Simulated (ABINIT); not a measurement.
# Mo (Im-3m): electron-phonon coupling, part 3 of 5

Aim: phonons of metallic Mo (Im-3m) and how strongly they couple to the electrons.

ABINIT 10.8.3; DFT LDA, scalar-relativistic, plane waves, PseudoDojo norm-conserving pseudopotentials.

So far. Step 3 (Relaxing the cell and atoms): The volume changes by -3.2 % in this run and stands -3.2 % from the first cell. Step 4 (Self-consistent run for the response): The cell stands at -0.61 GPa: the relaxation ran with a smoothed and higher cutoff, and the difference is a stress of the finite basis. The relaxed cell has a = 3.113 Å (conventional setting).

**7. Interpolated phonon bands**

anaddb transforms the dynamical matrices to force constants and back along the path; points of the mesh come back as solved, but for the sum rule and, in polar crystals, the LO-TO term at Γ; the rest is interpolation.

The input, anaddb.abi:

```
ddb_filepath "all_DDB"
output_file "anaddb.abo"
outdata_prefix "anaddb"
ifcflag 1
ngqpt 4 4 4
nqshft 1
q1shft 0.0 0.0 0.0
asr 1
chneut 0
dipdip 0
dipquad 0
quadquad 0
enunit 0
eivec 0
nph1l 62
qph1l 
    0.0 0.0 0.0 1.0
    0.05 -0.05 0.05 1.0
    0.1 -0.1 0.1 1.0
    0.15 -0.15 0.15 1.0
    0.2 -0.2 0.2 1.0
    0.25 -0.25 0.25 1.0
    0.3 -0.3 0.3 1.0
    0.35 -0.35 0.35 1.0
    0.4 -0.4 0.4 1.0
    0.45 -0.45 0.45 1.0
    0.5 -0.5 0.5 1.0
    0.45 -0.45 0.5 1.0
    0.4 -0.4 0.5 1.0
    0.35 -0.35 0.5 1.0
    0.3 -0.3 0.5 1.0
    0.25 -0.25 0.5 1.0
    0.2 -0.2 0.5 1.0
    0.15 -0.15 0.5 1.0
    0.1 -0.1 0.5 1.0
    0.05 -0.05 0.5 1.0
    0.0 0.0 0.5 1.0
    0.0 0.0 0.45 1.0
    0.0 0.0 0.4 1.0
    0.0 0.0 0.35 1.0
    0.0 0.0 0.3 1.0
    0.0 0.0 0.25 1.0
    0.0 0.0 0.2 1.0
    0.0 0.0 0.15 1.0
    0.0 0.0 0.1 1.0
    0.0 0.0 0.05 1.0
    0.0 0.0 0.0 1.0
    0.025 0.025 0.025 1.0
    0.05 0.05 0.05 1.0
    0.075 0.075 0.075 1.0
    0.1 0.1 0.1 1.0
    0.125 0.125 0.125 1.0
    0.15 0.15 0.15 1.0
    0.175 0.175 0.175 1.0
    0.2 0.2 0.2 1.0
    0.225 0.225 0.225 1.0
    0.25 0.25 0.25 1.0
    0.275 0.175 0.275 1.0
    0.3 0.1 0.3 1.0
    0.325 0.025 0.325 1.0
    0.35 -0.05 0.35 1.0
    0.375 -0.125 0.375 1.0
    0.4 -0.2 0.4 1.0
    0.425 -0.275 0.425 1.0
    0.45 -0.35 0.45 1.0
    0.475 -0.425 0.475 1.0
    0.5 -0.5 0.5 1.0
    0.25 0.25 0.25 1.0
    0.225 0.225 0.275 1.0
    0.2 0.2 0.3 1.0
    0.175 0.175 0.325 1.0
    0.15 0.15 0.35 1.0
    0.125 0.125 0.375 1.0
    0.1 0.1 0.4 1.0
    0.075 0.075 0.425 1.0
    0.05 0.05 0.45 1.0
    0.025 0.025 0.475 1.0
    0.0 0.0 0.5 1.0
```

The input, mrgddb.in:

```
all_DDB
merged
8
dfpt_gammao_DDB
dfpt_qo_DS1_DDB
dfpt_qo_DS2_DDB
dfpt_qo_DS3_DDB
dfpt_qo_DS4_DDB
dfpt_qo_DS5_DDB
dfpt_qo_DS6_DDB
dfpt_qo_DS7_DDB
```

Command:

```
$ mrgddb < mrgddb.in > mrgddb.log
$ OMP_NUM_THREADS=1 anaddb anaddb.abi > anaddb.log
```

Numbers of over 12 decimals in the logs are rounded to 6 here.

anaddb.abo, the main output file:

```text
[banners, grids, parts of the stress and lines that vanish by symmetry left out]
-outvars_anaddb: echo values of input variables ----------------------

 Flags :
[...]
Phonon wavevector (reduced coordinates) :  0.00000  0.00000  0.00000
 Phonon energies in Hartree :
[...]
Phonon frequencies in cm-1    :
-  0.000000E+00  0.000000E+00  0.000000E+00
[...]
Phonon wavevector (reduced coordinates) :  0.05000 -0.05000  0.05000
 Phonon energies in Hartree :
[...]
Phonon frequencies in cm-1    :
-  3.720631E+01  3.720631E+01  6.738177E+01
[...]
Phonon wavevector (reduced coordinates) :  0.10000 -0.10000  0.10000
 Phonon energies in Hartree :
[...]
Phonon frequencies in cm-1    :
-  7.187478E+01  7.187478E+01  1.289043E+02
[...]
Phonon wavevector (reduced coordinates) :  0.15000 -0.15000  0.15000
 Phonon energies in Hartree :
[...]
Phonon frequencies in cm-1    :
-  1.025430E+02  1.025430E+02  1.806504E+02
  Phonon wavevector (reduced coordinates) :  0.20000 -0.20000  0.20000
 Phonon energies in Hartree :
[...]
Phonon frequencies in cm-1    :
-  1.290472E+02  1.290472E+02  2.208304E+02
  Phonon wavevector (reduced coordinates) :  0.25000 -0.25000  0.25000
 Phonon energies in Hartree :
[...]
Phonon frequencies in cm-1    :
-  1.517340E+02  1.517340E+02  2.481361E+02
  Phonon wavevector (reduced coordinates) :  0.30000 -0.30000  0.30000
 Phonon energies in Hartree :
[...]
Phonon frequencies in cm-1    :
-  1.704975E+02  1.704975E+02  2.603592E+02
  Phonon wavevector (reduced coordinates) :  0.35000 -0.35000  0.35000
 Phonon energies in Hartree :
[...]
Phonon frequencies in cm-1    :
-  1.846907E+02  1.846907E+02  2.555791E+02
  Phonon wavevector (reduced coordinates) :  0.40000 -0.40000  0.40000
 Phonon energies in Hartree :
[...]
Phonon frequencies in cm-1    :
-  1.939228E+02  1.939228E+02  2.359260E+02
  Phonon wavevector (reduced coordinates) :  0.45000 -0.45000  0.45000
 Phonon energies in Hartree :
[...]
Phonon frequencies in cm-1    :
-  1.987089E+02  1.987089E+02  2.116299E+02
  Phonon wavevector (reduced coordinates) :  0.50000 -0.50000  0.50000
 Phonon energies in Hartree :
[...]
Phonon frequencies in cm-1    :
-  2.001194E+02  2.001194E+02  2.001194E+02
  Phonon wavevector (reduced coordinates) :  0.45000 -0.45000  0.50000
 Phonon energies in Hartree :
[...]
Phonon frequencies in cm-1    :
-  1.994444E+02  2.027012E+02  2.030107E+02
  Phonon wavevector (reduced coordinates) :  0.40000 -0.40000  0.50000
 Phonon energies in Hartree :
[...]
Phonon frequencies in cm-1    :
-  1.974512E+02  2.093341E+02  2.110084E+02
  Phonon wavevector (reduced coordinates) :  0.35000 -0.35000  0.50000
 Phonon energies in Hartree :
[...]
Phonon frequencies in cm-1    :
-  1.942128E+02  2.173366E+02  2.224262E+02
[...]
Phonon wavevector (reduced coordinates) :  0.17500  0.17500  0.32500
 Phonon energies in Hartree :
[...]
Phonon frequencies in cm-1    :
-  2.127531E+02  2.142583E+02  2.360329E+02
  Phonon wavevector (reduced coordinates) :  0.15000  0.15000  0.35000
 Phonon energies in Hartree :
[...]
Phonon frequencies in cm-1    :
-  2.067307E+02  2.131216E+02  2.441136E+02
  Phonon wavevector (reduced coordinates) :  0.12500  0.12500  0.37500
 Phonon energies in Hartree :
[...]
Phonon frequencies in cm-1    :
-  1.986449E+02  2.117745E+02  2.527138E+02
  Phonon wavevector (reduced coordinates) :  0.10000  0.10000  0.40000
 Phonon energies in Hartree :
[...]
Phonon frequencies in cm-1    :
-  1.888918E+02  2.101658E+02  2.611097E+02
  Phonon wavevector (reduced coordinates) :  0.07500  0.07500  0.42500
 Phonon energies in Hartree :
[...]
Phonon frequencies in cm-1    :
-  1.784370E+02  2.084370E+02  2.685616E+02
  Phonon wavevector (reduced coordinates) :  0.05000  0.05000  0.45000
 Phonon energies in Hartree :
[...]
Phonon frequencies in cm-1    :
-  1.688234E+02  2.068622E+02  2.744079E+02
  Phonon wavevector (reduced coordinates) :  0.02500  0.02500  0.47500
 Phonon energies in Hartree :
[...]
Phonon frequencies in cm-1    :
-  1.619331E+02  2.057529E+02  2.781329E+02
  Phonon wavevector (reduced coordinates) :  0.00000  0.00000  0.50000
 Phonon energies in Hartree :
[...]
Phonon frequencies in cm-1    :
-  1.594129E+02  2.053526E+02  2.794116E+02
-
```

Elapsed: 0.74 s, on 1 thread of Intel Xeon 6975P-C (Granite Rapids), shared host.

This step gave:

| Item | Value |
| --- | --- |
| lowest frequency on the path | 0 cm⁻¹ |

Anaddb. Phonon branches along the path, in cm⁻¹:

```csv
point,branch 1,branch 2,branch 3
Γ,0,0,0
halfway,152,152,248
H,200,200,200
halfway,184,227,248
N,159,205,279
halfway,118,138,205
Γ,0,0,0
halfway,168,168,212
P,220,220,220
halfway,215,235,235
H,200,200,200
jump to P,220,220,220
halfway,199,212,253
N,159,205,279
```

The phonon branches as a text plot (rows in cm⁻¹):

```
    274 |                  ****                                **
    262 |       *         *    *                              *
    250 |     ** *       *      *
    239 |         *     *                          ***      **
    227 |              ****                 **** **   *    *
    215 |    *     *  **   *               *  ***********  ****
    204 |          ****     ***  *           *          ***  * **
    192 |         *   ***      *          * *                 *
    180 |   *    *       **     *
    169 |       *          *      *        *                   *
    157 |     **            ****         *                      *
    146 |                       *
    134 |  * *                   * *      *
    122 |                        *
    111 |                         *     **
     99 |   *                     *
     87 |                          **
     76 |  *                       *    *
     64 | *
     52 |                           ** *
     41 | *
     29 |                            * *
     17 |
      6 |*                            *
         Γ           H       N        Γ         P        H|P    N
```

All branches are real along the path.

**8. Sums over the zone**

Sums over the zone need many more wavevectors than were solved, so the interpolation is sampled on a dense mesh.

The input, anaddb.abi:

```
ddb_filepath "all_DDB"
output_file "anaddb.abo"
outdata_prefix "anaddb"
ifcflag 1
ngqpt 4 4 4
nqshft 1
q1shft 0.0 0.0 0.0
asr 1
chneut 0
dipdip 0
dipquad 0
quadquad 0
prtdos 2
ng2qpt 20 20 20
dosdeltae 4.5563e-06
ntemper 11
temperinc 100.0
tempermin 0.0
```

Command:

```
$ OMP_NUM_THREADS=1 anaddb anaddb.abi > anaddb.log
```

anaddb.abo, the main output file:

```text
[banners, grids, parts of the stress and lines that vanish by symmetry left out]
-outvars_anaddb: echo values of input variables ----------------------

 Flags :
     ifcflag         1
 Miscellaneous information :
         asr         1
      chneut         0
 Interatomic Force Constants Inputs :
      dipdip         0
     dipquad         0
    quadquad         0
      ifcana         0
      ifcout         0
 Description of grid 1 :
        brav         1
       ngqpt         4         4         4
      nqshft         1
      q1shft
                     0.00000000E+00  0.00000000E+00  0.00000000E+00
 Phonon DOS information :
   dosdeltae  4.55630000E-06
    dossmear  4.55633525E-06
 Description of grid 2 (Fourier interp. or BZ sampling):
      ng2qpt        20        20        20
      ngrids         4
      q2shft         0.00000000E+00  0.00000000E+00  0.00000000E+00

================================================================================

 read the DDB information and perform some checks

  ==== Info on the Cryst% object ====
 Real(R)+Recip(G) space primitive vectors, cartesian coordinates (Bohr,Bohr^-1):
 R(1)= -2.9412433  2.9412433  2.9412433  G(1)=  0.0000000  0.1699961  0.1699961
 R(2)=  2.9412433 -2.9412433  2.9412433  G(2)=  0.1699961  0.0000000  0.1699961
 R(3)=  2.9412433  2.9412433 -2.9412433  G(3)=  0.1699961  0.1699961  0.0000000
 Unit cell volume ucvol=  1.0177775E+02 bohr^3
 Angles (23,13,12)=  1.09471221E+02  1.09471221E+02  1.09471221E+02 degrees
 Time-reversal symmetry is present
 Reduced atomic positions [iatom, xred, symbol]:
    1)    0.0000000  0.0000000  0.0000000  Mo

 DDB file with 8 blocks has been read.

================================================================================

 Calculation of the interatomic forces

       Homogeneous q point set in the B.Z.
 Grid q points  :       64
  1)   0.00000000E+00  0.00000000E+00  0.00000000E+00
  2)   2.50000000E-01  0.00000000E+00  0.00000000E+00
  3)   5.00000000E-01  0.00000000E+00  0.00000000E+00
  4)  -2.50000000E-01  0.00000000E+00  0.00000000E+00
  5)   0.00000000E+00  2.50000000E-01  0.00000000E+00
  6)   2.50000000E-01  2.50000000E-01  0.00000000E+00
  7)   5.00000000E-01  2.50000000E-01  0.00000000E+00
  8)  -2.50000000E-01  2.50000000E-01  0.00000000E+00
  9)   0.00000000E+00  5.00000000E-01  0.00000000E+00
 10)   2.50000000E-01  5.00000000E-01  0.00000000E+00
 11)   5.00000000E-01  5.00000000E-01  0.00000000E+00
 12)  -2.50000000E-01  5.00000000E-01  0.00000000E+00
 13)   0.00000000E+00 -2.50000000E-01  0.00000000E+00
 14)   2.50000000E-01 -2.50000000E-01  0.00000000E+00
[...]
58)   2.50000000E-01  5.00000000E-01 -2.50000000E-01
 59)   5.00000000E-01  5.00000000E-01 -2.50000000E-01
 60)  -2.50000000E-01  5.00000000E-01 -2.50000000E-01
 61)   0.00000000E+00 -2.50000000E-01 -2.50000000E-01
 62)   2.50000000E-01 -2.50000000E-01 -2.50000000E-01
 63)   5.00000000E-01 -2.50000000E-01 -2.50000000E-01
 64)  -2.50000000E-01 -2.50000000E-01 -2.50000000E-01

 The interatomic forces have been obtained

================================================================================

 Calculation of phonon density of states

 Average speed of sound partial sums:     0.1910741628E-02 (at units)
-                                   =           4.1801 [km/s]

 Debye frequency from partial sums:     0.1595149336E-02 (Ha)
-                                 =     0.1049557843E+02 (THz)
-Debye temperature from partial sums:     0.5037083210E+03 (K)

 Average speed of sound:     0.2026259397E-02 (at units)
-                      =           4.4328 [km/s]

 Debye frequency from DOS:     0.1691587331E-02 (Ha)
-                        =     0.1113010996E+02 (THz)
-Debye temperature from DOS:     0.5341610315E+03 (K)

-
```

It took 0.84 s on 1 thread.

This step gave:

| Property | Result |
| --- | --- |
| share of modes beyond 3i cm⁻¹ on the dense interpolated mesh | 0 |
| zero-point energy per atom | 37.03 meV |
| heat capacity at 300 K | 23.06 J/(mol atoms K) |
| vibrational entropy at 300 K | 27.83 J/(mol atoms K) |

The phonon density of states has structure finer than the step of the table below, so its rows give means over 10 cm⁻¹, whole bins alone (the curve runs from -30 to 308 cm⁻¹). Peaks (cm⁻¹: height): 210.0: 0.0374, 258.0: 0.0328.

Tetrahedra. The phonon density of states by wavenumber; means over each step:

```csv
wavenumber (cm⁻¹),phonon density of states (1/cm⁻¹/cell)
0,0
10,1.3e-5
20,4.4e-5
30,1.6e-4
40,3.3e-4
50,5.8e-4
60,8.6e-4
70,0.00122
80,0.00167
90,0.00220
100,0.00287
110,0.00369
120,0.00475
130,0.00608
140,0.00789
150,0.0106
160,0.0158
170,0.0194
180,0.0219
190,0.0253
200,0.0307
210,0.0346
220,0.0234
230,0.0128
240,0.0163
250,0.0235
260,0.0239
270,0.00792
280,0.00129
290,0
```

Harmonic thermodynamic functions per atom, summed over the density of states scaled to three modes an atom; melting is ignored. Thermodynamic functions:

```csv
T (K),F_vib (meV/atom),S (J/mol-atom/K),C_V (J/mol-atom/K)
0,37.03,0,0
50,36.91,1.074,3.529
100,35.03,6.668,13.23
200,21.54,18.85,20.97
300,-2.89,27.83,23.06
400,-35.38,34.59,23.86
500,-74.11,39.95,24.24
600,-117.9,44.4,24.45
700,-165.9,48.17,24.58
800,-217.6,51.46,24.67
900,-272.4,54.37,24.72
1000,-330.2,56.98,24.77
```

At 300 K the heat capacity has reached 92 % of the Dulong-Petit value.

**9. Levels on a dense mesh**

The coupling is a sum over pairs of states at the Fermi level and needs a much denser mesh than the density does.

The input, nscf.abi:

```
# bands on a dense mesh
iscf -2
getden_filepath "gso_DEN"
tolwfr 1.0d-16
nbdbuf 2
prtwf 1

# basis, mesh and filling
ecut 36.0
ngkpt 24 24 24
nshiftk 1
shiftk 0.0 0.0 0.0
istwfk *1
occopt 7
tsmear 0.01
nband 13
nstep 100
diemac 1000000.0
prtebands 0
prtgsr 0

# cell and atoms
acell 5.094382828 5.094382828 5.094382828
rprim 
    -0.5773502692 0.5773502692 0.5773502692
    0.5773502692 -0.5773502692 0.5773502692
    0.5773502692 0.5773502692 -0.5773502692
ntypat 1
znucl 42
natom 1
typat 1
xred 
    0.0 0.0 0.0
pp_dirpath "./pseudo"
pseudos "Mo.upf"
```

Command:

```
$ OMP_NUM_THREADS=1 mpirun -n 8 abinit nscf.abi > nscf.log
```

nscf.abo, the main output file:

```text
[banners, grids, parts of the stress and lines that vanish by symmetry left out]
- input  file    -> nscf.abi
- output file    -> nscf.abo
- root for input  files -> nscfi
[...]
Symmetries : space group Im -3 m (#229); Bravais cI (body-center cubic)
[...]
mpw =        1088          nfft =       27000          nkpt =         413
[...]
== DATASET  1 ==================================================================
[...]
cutoff_energies: {ecut:  36.0, pawecutdg:  -1.0, }
[...]
-outvars: echo values of variables after computation
            acell      5.0943828280E+00  5.0943828280E+00  5.0943828280E+00 Bohr
================================================================================
```

Run time: 14 s. Hardware: 8 MPI ranks.

(Part 3 of 5 ends here.)

[Host names and launcher messages were left out of these logs when they were recorded.]

[Logs are printed without paths, hosts, clocks, repeated set-up lines and the standing remarks that a program may print on its own settings, such as how far it seeks lower states.]

[Hosts, paths, dates, database ids (printed as entryN), source tags and the programs' standing remarks are cut or masked in the printed files.]
